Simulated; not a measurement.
# Angle-resolved view of monolayer T-TiS2, strain -2 %, part 2 of 2

Wanted: the bands by layer, the work function or ionisation potential, and valence spectra of monolayer T-TiS2, strain -2 %.

DFT, PBEsol, plane-wave PAW, scalar-relativistic; PAW set soft_1.

So far, work function, upper face (eV): step 2 (relaxation) 5.75.

### Step 3. Bands by layer (continued)

A(k,E), middle over k along the path and E. Zero: Fermi level.

Ten even steps from '_' (0.00 eV⁻¹) to '@' (2.39 eV⁻¹), each cell a mean:
```
==----::....--++++--..______..--------::__________..----====
____..::::::..____________________..________________________
..::----====--::__________________..::--==++++++++++==--::..
@@@@%%**++------==--..______..--**####**************##%%@@@@
==============--====++------++==::..________________..--====
________..::--------==##%%##====--::..____________::--..____
______________________::::::______..::------------..________
____________________::..__..::..____________________________
________________..::..______....::....______________________
______________......__..__......____........________________
____....____......________________________........::..______
----::....::..........::::::::::::::::................::----
__....----..__......----------..__....__..::----------....__
____..____::..__..::__________::::__..::..____________..____
....____..::--==..______________..----....______________....
::::::::::..____..::....__....::::..__....____________..::::
______________________........__________....________....____
____________________________________________......__________
____________________________________________________________
____________________________________________________________
____________________________________________________________
____________________________________________________________
```
Columns: k along the path (Å⁻¹) from 0 to 2.96; rows upwards: E (eV) from -7.7 to 3.36.

Peaks of A(k,E) at the labelled points: for each region the eleven nearest the zero at most, each over 6 % of that point's highest, and the highest may be left out; weight and spread sum the levels within three half widths or 0.3 eV, so near peaks share levels. Peaks of the spectral function, the first 40 of 59 rows:

| point | weight on | E (eV) | A (1/eV) | weight near the peak | rms spread of levels (eV) |
| --- | --- | --- | --- | --- | --- |
| K | total | -4.32 | 7.221 | 3 | 0.08 |
| K | total | -2.76 | 3.858 | 1 | 0 |
| K | total | -2.46 | 6.723 | 3 | 0.141 |
| K | total | 1.32 | 3.512 | 1 | 0 |
| K | total | 1.74 | 6.559 | 2 | 0 |
| K | total | 3.44 | 6.345 | 2 | 0 |
| K | top | -4.32 | 2.007 | 0.873 | 0.082 |
| K | top | -2.76 | 1.414 | 0.388 | 0 |
| K | top | -2.46 | 1.813 | 0.916 | 0.148 |
| K | top | 1.32 | 0.148 | 0.036 | 0 |
| K | top | 1.74 | 0.564 | 0.174 | 0 |
| K | top | 3.44 | 0.832 | 0.262 | 0 |
| K | middle | -4.32 | 1.477 | 0.536 | 0.066 |
| K | middle | -2.46 | 2.038 | 0.683 | 0.079 |
| K | middle | 1.32 | 2.517 | 0.718 | 0 |
| K | middle | 1.74 | 4.724 | 1.443 | 0 |
| K | middle | 3.44 | 3.814 | 1.201 | 0 |
| Γ | total | -4.78 | 3.206 | 1 | 0 |
| Γ | total | -2.68 | 6.357 | 2 | 0 |
| Γ | total | -1.52 | 3.261 | 1 | 0 |
| Γ | total | 0.2 | 6.984 | 2 | 0 |
| Γ | total | 0.52 | 7.042 | 2 | 0 |
| Γ | total | 1.08 | 3.463 | 1 | 0 |
| Γ | top | -4.78 | 0.793 | 0.248 | 0 |
| Γ | top | -2.68 | 1.072 | 0.336 | 0 |
| Γ | top | -1.52 | 0.976 | 0.302 | 0 |
| Γ | top | 0.2 | 2.421 | 0.75 | 0 |
| Γ | top | 1.08 | 0.539 | 0.157 | 0 |
| Γ | middle | -4.78 | 1.206 | 0.376 | 0 |
| Γ | middle | -2.68 | 2.795 | 0.882 | 0 |
| Γ | middle | -1.52 | 0.482 | 0.141 | 0 |
| Γ | middle | 0.52 | 4.699 | 1.452 | 0 |
| Γ | middle | 1.08 | 1.583 | 0.452 | 0 |
| M | total | -5.42 | 3.219 | 1 | 0 |
| M | total | -4.22 | 3.253 | 1 | 0 |
| M | total | -2.96 | 3.708 | 2 | 0.124 |
| M | total | -2.72 | 3.734 | 2 | 0.124 |
| M | total | -1.98 | 3.358 | 1 | 0 |
| M | total | -1.28 | 3.306 | 1 | 0 |
| M | total | 0 | 3.244 | 1 | 0 |

The DOS has structure finer than the step of the table below, so its rows give means over 0.5 eV, whole bins alone (the curve runs from -15.5 to 5.92 eV). Peaks (eV: height): total -11.97: 5.71, -4.17: 5.69, -2.77: 6.20, 1.62: 5.74; S 3p -4.17: 4.46, -2.77: 4.06, -1.68: 2.46, -1.27: 2.57; Ti 3d -2.67: 2.08, 0.82: 2.29, 1.73: 4.77, 3.12: 2.37; S 3s -11.97: 4.99; Ti 4s -13.38: 0.265, -13.07: 0.278, -12.78: 0.244, -12.38: 0.206.

* holds the states left over by the projection beside any projected weight of its own. Table of DOS by E, zero at the Fermi level; means over each step; values in states/eV/cell:

| E (eV) | total | S 3p | Ti 3d | S 3s | Ti 4s | Ti 4p* |
| --- | --- | --- | --- | --- | --- | --- |
| -14.5 | 0 | 0 | 0 | 0 | 0 | 0 |
| -14.0 | 0.0241 | 3.4e-4 | 6.7e-6 | 0.0131 | 0.0106 | 1.7e-5 |
| -13.5 | 0.509 | 0.0101 | 4.6e-4 | 0.293 | 0.204 | 0.00138 |
| -13.0 | 0.719 | 0.0225 | 0.00490 | 0.473 | 0.213 | 0.00463 |
| -12.5 | 1.85 | 0.0451 | 0.0788 | 1.53 | 0.182 | 0.0137 |
| -12.0 | 4.61 | 0.0624 | 0.408 | 4.02 | 0.0828 | 0.0316 |
| -11.5 | 0.282 | 0.00366 | 0.0188 | 0.255 | 9.6e-4 | 0.00292 |
| -11.0 | 0 | 0 | 0 | 0 | 0 | 0 |
| -10.5 | 0 | 0 | 0 | 0 | 0 | 0 |
| -10.0 | 0 | 0 | 0 | 0 | 0 | 0 |
| -9.5 | 0 | 0 | 0 | 0 | 0 | 0 |
| -9.0 | 0 | 0 | 0 | 0 | 0 | 0 |
| -8.5 | 0 | 0 | 0 | 0 | 0 | 0 |
| -8.0 | 0 | 0 | 0 | 0 | 0 | 0 |
| -7.5 | 0 | 0 | 0 | 0 | 0 | 0 |
| -7.0 | 0 | 0 | 0 | 0 | 0 | 0 |
| -6.5 | 0 | 0 | 0 | 0 | 0 | 0 |
| -6.0 | 1.0e-4 | 6.7e-5 | 1.9e-5 | 0 | 1.2e-5 | 0 |
| -5.5 | 0.320 | 0.217 | 0.0609 | 0.00386 | 0.0344 | 0.00326 |
| -5.0 | 1.12 | 0.770 | 0.214 | 0.0257 | 0.0963 | 0.0144 |
| -4.5 | 2.58 | 1.90 | 0.476 | 0.0699 | 0.0877 | 0.0503 |
| -4.0 | 3.23 | 2.43 | 0.539 | 0.108 | 0.0877 | 0.0653 |
| -3.5 | 1.70 | 1.19 | 0.417 | 0.0274 | 0.0357 | 0.0295 |
| -3.0 | 3.89 | 2.64 | 1.09 | 0.0775 | 0.0246 | 0.0635 |
| -2.5 | 3.99 | 2.60 | 1.24 | 0.0849 | 0.0256 | 0.0530 |
| -2.0 | 2.27 | 1.88 | 0.274 | 0.0542 | 0.0119 | 0.0457 |
| -1.5 | 2.58 | 2.13 | 0.342 | 0.0460 | 0.0109 | 0.0479 |
| -1.0 | 1.80 | 1.58 | 0.180 | 0.00940 | 0.00107 | 0.0294 |
| -0.5 | 0.385 | 0.265 | 0.109 | 0.00379 | 0.00143 | 0.00610 |
| 0.0 | 0.612 | 0.177 | 0.405 | 0.0104 | 0.00431 | 0.0158 |
| 0.5 | 1.95 | 0.366 | 1.51 | 0.0216 | 0.0112 | 0.0496 |
| 1.0 | 1.90 | 0.402 | 1.45 | 0.00614 | 0.00718 | 0.0392 |
| 1.5 | 3.82 | 0.834 | 2.93 | 0.00373 | 0.00695 | 0.0526 |
| 2.0 | 3.79 | 0.510 | 3.19 | 0.00521 | 0.0625 | 0.0277 |
| 2.5 | 0.0669 | 0.0119 | 0.0515 | 5.7e-4 | 0.00125 | 0.00177 |
| 3.0 | 2.32 | 0.731 | 1.35 | 0.0873 | 0.00241 | 0.149 |
| 3.5 | 2.98 | 1.15 | 1.61 | 0.0822 | 0.00128 | 0.132 |
| 4.0 | 2.44 | 0.814 | 1.36 | 0.141 | 0.0157 | 0.110 |
| 4.5 | 0.241 | 0.0726 | 0.132 | 0.0167 | 0.00585 | 0.0138 |
| 5.0 | 0.0241 | 3.6e-4 | 3.5e-4 | 0.00166 | 0.00249 | 0.0192 |
| 5.5 | 0.493 | 0.00571 | 0.00561 | 0.0168 | 0.0293 | 0.436 |

Sums over each group's atoms; a table of it gives point samples, which can step over narrow peaks. Table of DOS of the group by E, zero at the Fermi level; values in states/eV:

| E (eV) | layer 1: S 3p | layer 3: S 3p | layer 2: Ti 3d | layer 1: S 3s | layer 3: S 3s | layer 2: Ti 4s |
| --- | --- | --- | --- | --- | --- | --- |
| -15 | 0 | 0 | 0 | 0 | 0 | 0 |
| -14 | 5.1e-5 | 5.1e-5 | 0 | 0.00202 | 0.00202 | 0.00328 |
| -13 | 0.0115 | 0.0115 | 0.00421 | 0.241 | 0.241 | 0.227 |
| -12 | 0.0342 | 0.0342 | 0.512 | 2.33 | 2.33 | 0.0915 |
| -11 | 0 | 0 | 0 | 0 | 0 | 0 |
| -10 | 0 | 0 | 0 | 0 | 0 | 0 |
| -9 | 0 | 0 | 0 | 0 | 0 | 0 |
| -8 | 0 | 0 | 0 | 0 | 0 | 0 |
| -7 | 0 | 0 | 0 | 0 | 0 | 0 |
| -6 | 0 | 0 | 0 | 0 | 0 | 5.7e-7 |
| -5 | 0.293 | 0.293 | 0.161 | 0.00873 | 0.00873 | 0.0757 |
| -4 | 1.04 | 1.04 | 0.480 | 0.0526 | 0.0526 | 0.0878 |
| -3 | 1.30 | 1.30 | 1.07 | 0.0432 | 0.0432 | 0.0276 |
| -2 | 0.911 | 0.911 | 0.222 | 0.0220 | 0.0220 | 0.00654 |
| -1 | 0.825 | 0.825 | 0.132 | 0.00349 | 0.00349 | 2.2e-4 |
| 0 | 0.0595 | 0.0595 | 0.395 | 0.00587 | 0.00587 | 0.00448 |
| 1 | 0.169 | 0.169 | 1.16 | 0.00171 | 0.00171 | 0.00463 |
| 2 | 0.298 | 0.298 | 3.86 | 0.00318 | 0.00318 | 0.0915 |
| 3 | 0.404 | 0.404 | 1.51 | 0.0467 | 0.0467 | 0.00271 |
| 4 | 0.424 | 0.424 | 1.51 | 0.0886 | 0.0886 | 0.0148 |
| 5 | 6.0e-5 | 6.0e-5 | 1.2e-4 | 3.0e-4 | 3.0e-4 | 8.9e-4 |

This run's widths, added to any smearing of the DOS itself: Gaussian 0.6 eV, Lorentzian 0.1 eV plus 0.05 an eV of depth. The intensity by binding energy, zero at the Fermi level; values in % of the maximum within 13 eV:

| binding energy (eV) | 21.2 eV | 40.8 eV | 1486.7 eV | 5950 eV | 9251.7 eV |
| --- | --- | --- | --- | --- | --- |
| -1.0 | 0.927 | 0.813 | 0.585 | 0.278 | 0.240 |
| -0.5 | 1.84 | 1.86 | 0.939 | 0.397 | 0.332 |
| 0.0 | 6.92 | 7.84 | 2.74 | 0.940 | 0.732 |
| 0.5 | 15.9 | 13.3 | 7.71 | 2.42 | 1.76 |
| 1.0 | 38.9 | 24.5 | 21.6 | 6.68 | 4.76 |
| 1.5 | 55.1 | 36.0 | 31.3 | 10.4 | 7.75 |
| 2.0 | 59.2 | 44.5 | 32.4 | 11.4 | 8.71 |
| 2.5 | 89.8 | 87.5 | 40.8 | 13.9 | 10.7 |
| 3.0 | 88.2 | 86.5 | 39.5 | 13.3 | 10.2 |
| 3.5 | 54.7 | 49.1 | 27.2 | 9.92 | 7.83 |
| 4.0 | 60.4 | 48.2 | 33.8 | 13.2 | 10.7 |
| 4.5 | 52.8 | 42.0 | 29.6 | 11.7 | 9.51 |
| 5.0 | 26.9 | 22.3 | 15.3 | 6.49 | 5.47 |
| 5.5 | 11.2 | 9.42 | 6.55 | 2.96 | 2.55 |
| 6.0 | 3.56 | 3.12 | 2.46 | 1.31 | 1.18 |
| 6.5 | 1.70 | 1.61 | 1.56 | 1.00 | 0.938 |
| 7.0 | 1.09 | 1.14 | 1.36 | 1.01 | 0.963 |
| 7.5 | 0.781 | 0.929 | 1.37 | 1.12 | 1.09 |
| 8.0 | 0.593 | 0.842 | 1.52 | 1.33 | 1.30 |
| 8.5 | 0.468 | 0.840 | 1.81 | 1.66 | 1.64 |
| 9.0 | 0.380 | 0.922 | 2.30 | 2.18 | 2.17 |
| 9.5 | 0.316 | 1.13 | 3.16 | 3.06 | 3.05 |
| 10.0 | 0.267 | 1.56 | 4.76 | 4.68 | 4.67 |
| 10.5 | 0.229 | 2.56 | 8.28 | 8.21 | 8.20 |
| 11.0 | - | 5.57 | 18.5 | 18.5 | 18.4 |
| 11.5 | - | 15.8 | 52.9 | 52.8 | 52.8 |
| 12.0 | - | 29.1 | 97.9 | 97.9 | 97.9 |
| 12.5 | - | 21.6 | 77.5 | 77.7 | 77.8 |
| 13.0 | - | 10.2 | 40.8 | 41.3 | 41.4 |
| 13.5 | - | 5.18 | 22.0 | 22.4 | 22.6 |
| 14.0 | - | 2.61 | 10.8 | 11.0 | 11.0 |
| 14.5 | - | 1.40 | 5.41 | 5.46 | 5.49 |
| 15.0 | - | 0.898 | 3.27 | 3.29 | 3.29 |

Maxima picked by a test of local sharpness, so broad peaks and shoulders can be missing; peaks within 0.45 eV of a curve's cut are left out. Valence peaks, by row:

| photon energy (eV) | binding energy (eV) | height (% of the maximum within 13 eV) | main shell | its share (%) |
| --- | --- | --- | --- | --- |
| 21.2 | 4.2 | 63.45 | S 3p | 66.32 |
| 21.2 | 2.75 | 100 | S 3p | 51.66 |
| 40.8 | 12.05 | 29.51 | S 3s | 56.87 |
| 40.8 | 4.15 | 49.86 | Ti 3d | 75.47 |
| 40.8 | 2.75 | 100 | Ti 3d | 85.38 |
| 1487 | 12.1 | 100 | S 3s | 97.55 |
| 1487 | 4.2 | 35.62 | S 3p | 77.64 |
| 1487 | 2.75 | 43.93 | S 3p | 77.28 |
| 5950 | 12.1 | 100 | S 3s | 98.28 |
| 5950 | 4.15 | 13.83 | S 3p | 55.7 |
| 5950 | 2.7 | 14.73 | S 3p | 64.2 |
| 9252 | 12.1 | 100 | S 3s | 98.24 |
| 9252 | 4.15 | 11.16 | S 3p | 45.33 |
| 9252 | 2.7 | 11.24 | S 3p | 55.23 |

From the Fermi level. Planar mean, electrostatic potential against z:

| z (Å) | planar mean, electrostatic potential (eV) |
| --- | --- |
| 0 | 5.76 |
| 1 | 5.76 |
| 2 | 5.76 |
| 3 | 5.76 |
| 4 | 5.76 |
| 5 | 5.74 |
| 6 | 5.36 |
| 7 | -3.03 |
| 8 | -6.80 |
| 9 | -10.6 |
| 10 | -7.34 |
| 11 | -0.349 |
| 12 | 5.51 |
| 13 | 5.75 |
| 14 | 5.76 |
| 15 | 5.76 |
| 16 | 5.76 |
| 17 | 5.76 |

The intensity has structure finer than the step of the table below, so its rows give means over 1 eV, whole bins alone (the curve runs from -15.5 to 1.43 eV). Peaks (eV: height): S K-beta -2.7: 99.9; S K-beta, E along x -4.2: 83.8, -2.7: 99.9; S K-beta, E along y -4.2: 83.8, -2.7: 99.9; S K-beta, E along z -3.0: 103; S L2,3 -12.1: 99.9.

Shapes are the site's partial DOS without matrix elements, which overweights lines from ligand s bands. The intensity by emission energy less the core level's binding energy, zero at the Fermi level; means over each step; values in % of the unpolarised maximum:

| emission energy less the core level's binding energy (eV) | S K-beta | S K-beta, E along x | S K-beta, E along y | S K-beta, E along z | S L2,3 | Ti L-alpha |
| --- | --- | --- | --- | --- | --- | --- |
| -14 | 0.740 | 0.693 | 0.693 | 0.834 | 9.82 | 1.06 |
| -13 | 1.39 | 1.32 | 1.32 | 1.53 | 39.1 | 4.50 |
| -12 | 1.75 | 1.67 | 1.67 | 1.91 | 83.5 | 12.1 |
| -11 | 1.21 | 1.18 | 1.18 | 1.28 | 19.5 | 3.64 |
| -10 | 1.21 | 1.23 | 1.23 | 1.18 | 4.24 | 1.11 |
| -9 | 1.60 | 1.65 | 1.65 | 1.50 | 1.88 | 0.795 |
| -8 | 2.41 | 2.53 | 2.53 | 2.17 | 1.08 | 0.891 |
| -7 | 4.32 | 4.66 | 4.66 | 3.65 | 0.729 | 1.41 |
| -6 | 11.7 | 13.5 | 13.5 | 8.27 | 0.654 | 4.34 |
| -5 | 42.6 | 48.0 | 48.0 | 31.8 | 1.99 | 22.2 |
| -4 | 76.8 | 78.2 | 78.2 | 74.2 | 3.94 | 43.7 |
| -3 | 91.3 | 87.9 | 87.9 | 98.2 | 3.52 | 79.7 |
| -2 | 88.3 | 82.5 | 82.5 | 100.0 | 3.31 | 47.5 |
| -1 | 58.7 | 52.5 | 52.5 | 71.2 | 1.11 | 21.0 |
| 0 | 15.2 | 14.9 | 14.9 | 15.7 | 0.280 | 8.26 |

Window up to 5.9 eV. Shell moments, by row:

| element | shell | occupied states an atom | centre of occupied part (eV) | rms width of occupied part (eV) | centre up to the window's top (eV) | rms width up to the window's top (eV) |
| --- | --- | --- | --- | --- | --- | --- |
| S | 3s | 1.775 | -11.58 | 2.4 | -10.78 | 4.104 |
| S | 3p | 4.452 | -2.939 | 1.491 | -1.734 | 2.688 |
| Ti | 4s | 0.5556 | -9.606 | 4.324 | -7.988 | 5.887 |
| Ti | 4p* | 0.2332 | -3.991 | 3.192 | 2.424 | 4.23 |
| Ti | 3d | 2.772 | -3.787 | 2.85 | 0.4107 | 3.206 |

Shapes are the site's partial DOS without matrix elements, which overweights lines from ligand s bands. Emission peaks, by row:

| line | energy (eV) | height (%) |
| --- | --- | --- |
| S K-beta | -4.1 | 80.29 |
| S K-beta | -2.7 | 100 |
| S K-beta, E along x | -4.15 | 83.79 |
| S K-beta, E along x | -2.65 | 99.9 |
| S K-beta, E along y | -4.15 | 83.79 |
| S K-beta, E along y | -2.65 | 99.9 |
| S K-beta, E along z | -2.95 | 103.2 |
| S K-beta, E along z | -1.9 | 102.7 |
| S L2,3 | -12.1 | 100 |
| Ti L-alpha | -12.05 | 14.33 |
| Ti L-alpha | -4.15 | 45.3 |
| Ti L-alpha | -2.75 | 100 |

The broadened DOS, unweighted empty DOS by E, zero at the Fermi level; read off at these points:

| E (eV) | broadened DOS, unweighted empty DOS (states/eV/cell) |
| --- | --- |
| -0.93 | 1.1e-4 |
| -0.72 | 0.00177 |
| -0.62 | 0.00574 |
| -0.42 | 0.0408 |
| -0.23 | 0.179 |
| -0.03 | 0.511 |
| 0.07 | 0.753 |
| 0.28 | 1.30 |
| 0.47 | 1.78 |
| 0.57 | 1.94 |
| 0.78 | 2.06 |
| 0.97 | 2.03 |
| 1.07 | 2.08 |
| 1.27 | 2.58 |
| 1.48 | 3.52 |
| 1.68 | 4.27 |
| 1.77 | 4.32 |
| 1.98 | 3.61 |
| 2.17 | 2.20 |
| 2.27 | 1.51 |
| 2.48 | 0.665 |
| 2.67 | 0.747 |
| 2.77 | 1.07 |
| 2.98 | 1.96 |
| 3.17 | 2.63 |
| 3.38 | 2.91 |
| 3.48 | 2.95 |
| 3.67 | 2.89 |
| 3.88 | 2.60 |
| 3.98 | 2.36 |
| 4.17 | 1.66 |
| 4.38 | 0.876 |
| 4.47 | 0.554 |
| 4.67 | 0.166 |
| 4.88 | 0.0582 |
| 5.08 | 0.103 |
| 5.17 | 0.163 |
| 5.38 | 0.335 |

The spectra weight each projected shell by its atomic cross section (Dirac–Hartree–Slater) and angular factor, for unpolarised light with the analyser at 60° from the beam. Broadening, on top of any smearing of the DOS itself: a Gaussian of 0.6 eV and a Lorentzian of 0.1 eV plus 0.05 times the binding energy (full widths), Fermi edge at 20 K. Each atom is damped by exp[−depth/(λ cos θ)], θ = 0° from the normal, λ from the universal curve. Curves are cut 10 eV under the photon energy, above any shell that the free atom's threshold puts out of reach, or at the lower edge of the window: 10.9 eV at 21.2 eV, 15.5 eV at 40.8 eV, 15.5 eV at 1486.7 eV, 15.5 eV at 5950 eV and 15.5 eV at 9251.7 eV. A star in tables and legends marks shells that hold the states left over by the projection (1.0 % of the filled ones), a stand-in for orbitals that the files don't project on. Dipole terms alone, which is rough above 3 keV; no background, satellites or final-state effects.

Share of each shell in the spectrum's area (%), by photon energy:

| shell | 21.2 eV | 40.8 eV | 1486.7 eV | 5950 eV | 9251.7 eV |
| --- | --- | --- | --- | --- | --- |
| S 3s | 0.0 | 11.2 | 57.8 | 81.5 | 85.6 |
| S 3p | 62.3 | 16.5 | 36.0 | 14.0 | 9.7 |
| Ti 4s | 0.1 | 0.5 | 2.1 | 3.8 | 4.3 |
| Ti 3d | 37.5 | 71.8 | 3.9 | 0.5 | 0.3 |

Cross sections used, in Mb an electron:

| shell | 21.2 eV | 40.8 eV | 1486.7 eV | 5950 eV | 9251.7 eV |
| --- | --- | --- | --- | --- | --- |
| S 3s | - | 0.21 | 9.8e-4 | 3.4e-5 | 1.0e-5 |
| S 3p | 1.1 | 0.14 | 2.5e-4 | 2.5e-6 | 5.0e-7 |
| Ti 4s | 0.081 | 0.061 | 2.3e-4 | 1.0e-5 | 3.3e-6 |
| Ti 3d | 2.5 | 2.0 | 9.2e-5 | 3.0e-7 | 4.2e-8 |

Regions along c: top from 10.0 to 14.4 Å, middle from 8.3 to 9.5 Å.

States with weight above 0.08 nearest the zero at K of the zone, within the window kept, -5.4 to 3.4 eV (levels that the program groups as degenerate share a row):

| E (eV) | weight, total | weight, top | weight, middle |
| --- | --- | --- | --- |
| -4.32 | 2.00 | 0.54 | 0.43 |
| -4.15 | 1.00 | 0.33 | 0.10 |
| -2.76 | 1.00 | 0.39 | 0.05 |
| -2.46 | 2.00 | 0.53 | 0.63 |
| 1.31 | 1.00 | 0.04 | 0.72 |
| 1.74 | 2.00 | 0.17 | 1.44 |
| 3.43 | 2.00 | 0.26 | 1.20 |

States with weight above 0.08 nearest the zero at Γ of the zone, within the window kept, -5.4 to 3.4 eV (levels that the program groups as degenerate share a row):

| E (eV) | weight, total | weight, top | weight, middle |
| --- | --- | --- | --- |
| -4.78 | 1.00 | 0.25 | 0.38 |
| -2.69 | 2.00 | 0.34 | 0.88 |
| -1.53 | 1.00 | 0.30 | 0.14 |
| 0.20 | 2.00 | 0.75 | 0.09 |
| 0.52 | 2.00 | 0.09 | 1.45 |
| 1.07 | 1.00 | 0.16 | 0.45 |

States with weight above 0.08 nearest the zero at M of the zone, within the window kept, -5.4 to 3.4 eV (levels that the program groups as degenerate share a row):

| E (eV) | weight, total | weight, top | weight, middle |
| --- | --- | --- | --- |
| -5.42 | 1.00 | 0.28 | 0.20 |
| -4.22 | 1.00 | 0.34 | 0.12 |
| -2.96 | 1.00 | 0.24 | 0.36 |
| -2.71 | 1.00 | 0.23 | 0.28 |
| -1.98 | 1.00 | 0.31 | 0.21 |
| -1.28 | 1.00 | 0.34 | 0.10 |
| 0.00 | 1.00 | 0.15 | 0.49 |
| 1.68 | 1.00 | 0.01 | 0.92 |
| 2.12 | 1.00 | 0.03 | 0.80 |

The largest force component on a free atom is 0.054 eV/Å, a little over the usual target of 0.03 eV/Å. At the Fermi level the DOS is 0.57 states/eV a cell, and on the broadened curves Ti 3d holds 74 % of the total there.

### Step 4. Results

```yaml
work_function: 5.76 eV
```

The Fermi level of monolayer T-TiS2, strain -2 % lies 5.76 eV below the vacuum. At 21.2 eV the valence spectrum has its highest listed peaks within 10.5 eV at 2.8 eV (S 3p) and 4.2 eV (S 3p). At 1486.7 eV the valence spectrum has its highest listed peaks within 13 eV at 2.8 eV (S 3p), 4.2 eV (S 3p) and 12.1 eV (S 3s). The shell named is the one with most of the intensity, cross sections included, not always the one with most states there. In the main run, from 1486.7 eV towards hard X-rays the S 3s share grows by 28 points, as its cross section falls more slowly with photon energy than those of the shells it gains on. The run has no spin polarisation and ends without a clear gap; magnetic or distorted states weren't searched for. The strain counts from the parent's lattice, not from this functional's own. Small or evenly spaced maxima in the DOS and spectra can be ripples of the k-mesh.

Run times and hardware (TiS2, 3 atoms, cutoff 420 eV), all on 4 threads of Intel Xeon at 2.70GHz, shared host:

| run | level | k-mesh | wall time |
| --- | --- | --- | --- |
| relaxation of atoms | PBEsol+D3(BJ) | 6×6×1 | 1.9 s |
| SCF, states at listed k-points and DOS | PBEsol | 12×12×1 | 4 s |

[Logs are printed without paths, hosts, clocks, repeated set-up lines and the standing remarks that a program may print on its own settings, such as how far it seeks lower states.]

[Hosts, paths, dates, database ids (printed as entryN), source tags and the programs' standing remarks are cut or masked in the printed files.]

[Maps of the electrostatic potential energy from the program leave out the sawtooth potential of an applied field or a dipole correction, so their vacuum need not be flat; work functions include it.]
